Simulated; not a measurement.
Records of electronic-structure calculations.

### Glassy B2O3 (215 atoms): geometry optimisation

The cell holds 215 atoms: 86 B and 129 O. Cell: a = 14.030 Å, b = 14.030 Å, c = 14.030 Å, α = 90.0°, β = 90.0°, γ = 90.0°. 215 atoms (86 B, 129 O) placed at random at 1.8 g/cm^3, melted at 3000 K for 20 ps at fixed volume with the Buckingham and Coulomb pair potential of Guillot and Sator (Geochim. Cosmochim. Acta 71, 1249 (2007)) with the boron terms of Wang et al. (J. Non-Cryst. Solids 498, 294 (2018)). Quenched from 3000 K to 300 K at 20 K/ps and fixed volume, held 5 ps. The density is a measured one.; then relaxed.

- method: Kohn-Sham DFT, PBE, PAW (set soft_2), plane waves
- program: unnamed code
- settings of one run: cutoff 420 eV, 1×1×1 k-mesh, Gaussian occupations, smearing width 0.05 eV, threads 4, repeats 1×1×1
- cost: 3 runs, 36 min in all on 4 threads of Intel Xeon Platinum 8488C (Sapphire Rapids), shared host (the runs of this entry)
- notes: One k-point samples the zone, so gaps and level spacings can miss the band edges. The program’s warnings: xc potential rough in thin density. Between filled and empty levels lie 5.60 eV (at Γ alone); a semilocal functional tends to put such gaps too low. In a disordered cell it changes from sample to sample, and tail or defect levels can set it. Only the Γ point is sampled, in a cell whose shortest periodic width is 14 Å.
- energy change in the relaxation: -128 meV/atom
- r.m.s. displacement: 0.842 Å
- largest displacement: 2.206 Å
- free energy per atom: -403.6711 eV/atom
- pressure: -1.755 GPa
- r.m.s. force component: 0.00361 eV/Å
- spacing of highest filled and lowest empty level: 5.596 eV
- wall time of the 3 DFT runs: 36 min

Relaxation lowers the energy by 128 meV/atom and moves atoms by 0.84 Å r.m.s.; the r.m.s. force component goes from 0.89 to 0.0036 eV/Å, the pressure goes from -9.4 to -1.8 GPa, and the gap from 4.53 to 5.60 eV. By the final cutoffs no bond was broken or made. First to last step the energy falls by 27.515 eV; the largest move, 2.21 Å, is that of O113.

[Hosts, paths, dates, database ids (printed as entryN), source tags and the programs' standing remarks are cut or masked in the printed files.]
